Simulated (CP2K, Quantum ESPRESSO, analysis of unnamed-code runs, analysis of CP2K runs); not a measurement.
# Where V_N puts its levels in AlN (F-43m) (CP2K), part 2 of 2

Question: at which Fermi levels does V_N in AlN (F-43m) change its charge? Model: a cell of 64 host atoms with 1 N taken out.

CP2K 2026.2; CP2K Gaussian and plane waves DFT, PBEsol, SR-DZVP basis, GTH potentials; charged supercells in a uniform background, point-charge correction with alignment at far sites; energies and band edges count from a defect-free reference that was run again at each level.

So far. Step 2 (Band edges): The gap at this level is 3.14 eV.

The structure was built from a prototype and need not be the compound's stable phase.

## (3) Relaxing each charge state (continued)

Level of this step: CP2K Gaussian and plane waves DFT, PBEsol, SR-DZVP basis, GTH potentials; relaxation of all atoms of a defect supercell (CP2K).

The steps of the relaxation:

```
step  energy less that of the first step (eV)
   0                                   0.0000
   1                                  -0.2176
   2                                  -0.2472
   3                                  -0.2559
   4                                  -0.2566
   5                                  -0.2373
   6                                  -0.2590
   7                                  -0.2598
   8                                  -0.2609
   9                                  -0.2617
```

The atoms that moved most (Å, the mean shift of all atoms taken out):

```
atom      dx      dy      dz  length
  N5   0.017   0.063  -0.021   0.069
 N22   0.020  -0.056   0.033   0.069
 N36  -0.014   0.065  -0.002   0.066
 N52  -0.008  -0.057  -0.032   0.066
 N23   0.018  -0.055   0.020   0.062
Al56   0.049   0.022  -0.028   0.060
Al49   0.047   0.024   0.025   0.058
 Al2   0.041   0.032  -0.019   0.055
```

The atoms nearest to the centre after the run:

```
atom  distance (Å)
Al18         1.943
Al11         1.943
Al33         1.944
Al56         1.945
  N6         3.084
  N5         3.085
  N7         3.086
 N13         3.086
 N37         3.087
 N20         3.087
 N22         3.087
 N36         3.088
 N14         3.088
 N45         3.089
 N30         3.089
 N52         3.090
```

Energies on the run's own zero. States near gap, by row:

```
spin  k  band  energy (eV)  filled by count
  up  0   122        5.535                1
  up  0   123        5.536                1
  up  0   124        5.537                1
  up  0   125         5.66                1
  up  0   126        8.621                1
  up  0   127        8.763                0
  up  0   128        8.863                0
  up  0   129         9.62                0
  up  0   130        9.683                0
down  0   121        5.194                1
down  0   122        5.536                1
down  0   123        5.537                1
down  0   124        5.537                1
down  0   125        5.683                1
down  0   126        8.828                0
down  0   127        8.868                0
down  0   128        8.891                0
down  0   129        9.729                0
```

The states that were run, at the zone centre alone, on 1 thread of Arm Neoverse V2, shared host:

```
charge  moment (μB)        outcome  structures computed  largest displacement of a host atom from its site (Å)  lowest empty less highest filled level (eV)
    +1            0      converged                    7                                                   0.06                                         3.06
    −1            0      converged                    9                                                   0.04                                         0.07
    +3            0      converged                   12                                                   0.40                                         1.44
    +2            1  not converged                    -                                                      -                                            -
     0            1      converged                   10                                                   0.05                                         0.14
```

Against the host's sites the lattice moves most at charge +3 (0.40 Å); the smallest move among the states is 0.04 Å.

## (4) Corrections and levels

A charged cell interacts with its images and the background. The point-charge term, screened by the static dielectric constant, takes that out, and the potential far from the defect is aligned with the host's. Chemical potentials: Al (fcc) and N (N2 molecule), run alike.

By state, in eV; the first energy still holds the atoms taken out or put in:

```
charge  moment (μB)  energy over the host, electrons at the valence top  point-charge term  potential shift at far sites  its spread  correction
    −1            0                                             277.699              0.279                         0.056       0.092       0.223
     0            1                                             274.620              0.000                             -           -       0.000
    +1            0                                             271.617              0.279                        -0.149       0.015       0.129
    +3            0                                             270.471              2.507                        -0.360       0.110       1.427
```

Potentials at atomic sites for charge −1, some of the atoms; distances and the model charge refer to the site on which the defect was built:

```
atom  distance from that site (Å)  potential less the host's (eV)  point-charge model (eV)
Al18                        1.932                          -0.147                    0.352
 N37                        3.084                          -0.135                    0.049
 N45                        3.087                          -0.140                    0.049
Al50                        3.633                          -0.076                   -0.009
 Al4                        3.653                          -0.072                   -0.011
 N15                        4.379                          -0.248                   -0.019
Al35                        4.785                          -0.053                   -0.095
Al57                        4.795                          -0.052                   -0.095
 N29                        5.362                          -0.003                   -0.104
 N61                        5.365                          -0.004                   -0.104
 N31                        6.192                          -0.202                   -0.114
```

Over the charge states the far sites scatter by a standard deviation of up to 0.11 eV about the model, a measure of how poorly the alignment is known.

Limit set by the element alone; other compounds of these elements are not counted. Chemical potentials from the elements' reference states: Al 0.00 eV, N -2.95 eV. Formation energy by charge state (Al-rich; gap 3.14 eV):

```
charge  at valence top (eV)  at conduction bottom (eV)  correction included (eV)
    +3                -0.75                       8.66                      1.43
    +1                -0.90                       2.23                      0.13
     0                 1.97                       1.97                      0.00
    −1                 5.27                       2.14                      0.22
```

```json
{"Fermi level (eV)": "0.00", "lowest formation energy (eV)": "-0.90"}
{"Fermi level (eV)": "0.28", "lowest formation energy (eV)": "-0.62"}
{"Fermi level (eV)": "0.57", "lowest formation energy (eV)": "-0.33"}
{"Fermi level (eV)": "0.85", "lowest formation energy (eV)": "-0.05"}
{"Fermi level (eV)": "1.14", "lowest formation energy (eV)": "0.24"}
{"Fermi level (eV)": "1.42", "lowest formation energy (eV)": "0.52"}
{"Fermi level (eV)": "1.71", "lowest formation energy (eV)": "0.81"}
{"Fermi level (eV)": "2.00", "lowest formation energy (eV)": "1.09"}
{"Fermi level (eV)": "2.28", "lowest formation energy (eV)": "1.38"}
{"Fermi level (eV)": "2.57", "lowest formation energy (eV)": "1.66"}
{"Fermi level (eV)": "2.85", "lowest formation energy (eV)": "1.95"}
{"Fermi level (eV)": "3.14", "lowest formation energy (eV)": "1.97"}
```

Limit set by the element alone; other compounds of these elements are not counted. Chemical potentials from the elements' reference states: N 0.00 eV, Al -2.95 eV. Formation energy by charge state (N-rich; gap 3.14 eV):

```
charge  at valence top (eV)  at conduction bottom (eV)  correction included (eV)
    +3                 2.20                      11.61                      1.43
    +1                 2.05                       5.19                      0.13
     0                 4.93                       4.93                      0.00
    −1                 8.23                       5.09                      0.22
```

| Fermi level (eV) | lowest formation energy (eV) |
| --- | --- |
| 0.00 | 2.05 |
| 0.28 | 2.34 |
| 0.57 | 2.62 |
| 0.85 | 2.91 |
| 1.14 | 3.19 |
| 1.42 | 3.48 |
| 1.71 | 3.76 |
| 2.00 | 4.05 |
| 2.28 | 4.33 |
| 2.57 | 4.62 |
| 2.85 | 4.90 |
| 3.14 | 4.93 |

So at this level: (+3/+1) at -0.08 eV (0.57 without the correction), (+1/0) at 2.87 eV (3.00 without the correction) and (0/−1) at 3.30 eV (3.08 without the correction), in a gap of 3.14 eV. (+3/+1) and (0/−1) lie outside the gap, so the charge beyond is not the lowest at any Fermi level in the gap, within the error of the correction. Before or after the correction (+1/0) lies near a band edge or past it: the carrier may then sit in a band, where the correction doesn't apply, so this need not be the level of a bound state. Charge +2 was not obtained, so a level that spans it is only the mean of those that it hides. At charge 0, 49 % of the majority spin lies within 4 Å of the centre, against 50 % for an even spread, which points to a carrier spread as in a band; the levels next to it are then no levels of a bound state. At the zone centre alone a defect band is sampled at one point, which in cells of this size can move these levels by tenths of an eV or more.

Charge transition levels, in eV, zero at the valence-band top of the host:

```
     conduction bottom  valence top
V_N               3.14         0.00
```

```
       level  energy (eV)
V_N  (+3/+1)        -0.08
V_N   (+1/0)         2.87
V_N   (0/−1)         3.30
```

## (5) Outcome

```yaml
gap_of_the_host_cp2k_pbesol: 3.14 eV
level_plus_3_plus_1_cp2k_pbesol_sr_dzvp_with_orbitals_at_the_vacancy_gamma: -0.08 eV above the valence top, near a band edge before or after the correction
level_plus_1_over_0_cp2k_pbesol_sr_dzvp_with_orbitals_at_the_vacancy_gamma: 2.87 eV above the valence top, near a band edge before or after the correction
```

**Reading.** At the level trusted most (CP2K, PBEsol, SR-DZVP, with orbitals at the vacancy, Γ) the charge changes at 2.87 eV (+1/0) above the valence top, in a gap of 3.14 eV. Without the point-charge correction (+1/0) would lie near a band edge or past it, so the depth rests on a correction that holds for a bound carrier alone. At charge 0, 49 % of the majority spin on the atoms lies within 4 Å of the centre, against 50 % for an even spread over the atoms of the kind that holds most of it, so that carrier is spread as in a band, and the levels next to it are no levels of a bound state. Charge +2 was not obtained at that level, so a level that spans it is only the mean of the two that it hides, and no sign that this charge is unstable. Of the charges placed (−1, 0, +1 and +3), the lowest changes at 2.87 eV (+1/0) above the valence top, in a gap of 3.14 eV. (+3/+1) and (0/−1) reach a band edge before or after the correction; the carrier may then sit in a band, where the point-charge correction doesn't apply and the value depends on how these k-points fill the band, which is not corrected here. Runs with CP2K Gaussian and plane waves DFT, HSE06, UZH-DZVP basis, GTH potentials, ADMM dz (one or more hit the time limit) and Quantum ESPRESSO plane-wave DFT, PBEsol, PseudoDojo 0.4.1 SR PBEsol standard potentials (one or more hit the time limit) were made too; they are left aside, since no levels on a mended reference were formed for them. Not obtained: charge +2 with moment 1 μB (not converged). The formation energy turns negative for some Fermi levels (Al-rich), which would push the Fermi level away from there. Only the charges −1, 0, +1 and +3 were placed; others may be stable too. Limits: sampling at the zone centre alone can move energies of charged and open-shell states by tenths of an eV or more in cells of this size; the images are only 8.8 Å apart; PBEsol makes the gap too small and tends to spread out bound carriers; where a gas molecule sets a chemical potential or the host's formation energy, its binding is uncorrected.

[Logs are printed without paths, hosts, clocks, repeated set-up lines and the standing remarks that a program may print on its own settings, such as how far it seeks lower states.]

[Hosts, paths, dates, database ids (printed as entryN), source tags and the programs' standing remarks are cut or masked in the printed files.]

[For some hosts the program warned that the k-mesh of the response run may be too coarse for force constants and the static dielectric constant; such warnings are not shown here.]

[Charge tables in the logs are Mulliken or Hirshfeld populations, whose sizes and signs can differ; where basis functions stand at a vacancy, SIESTA counts their charge against the missing atom's valence.]

[In relaxation paths of CP2K, step 0 can be the structure after the first move, since the trajectory file begins there, and the last row can be the final structure solved once more.]

[This study's Quantum ESPRESSO runs used version 7.5.]
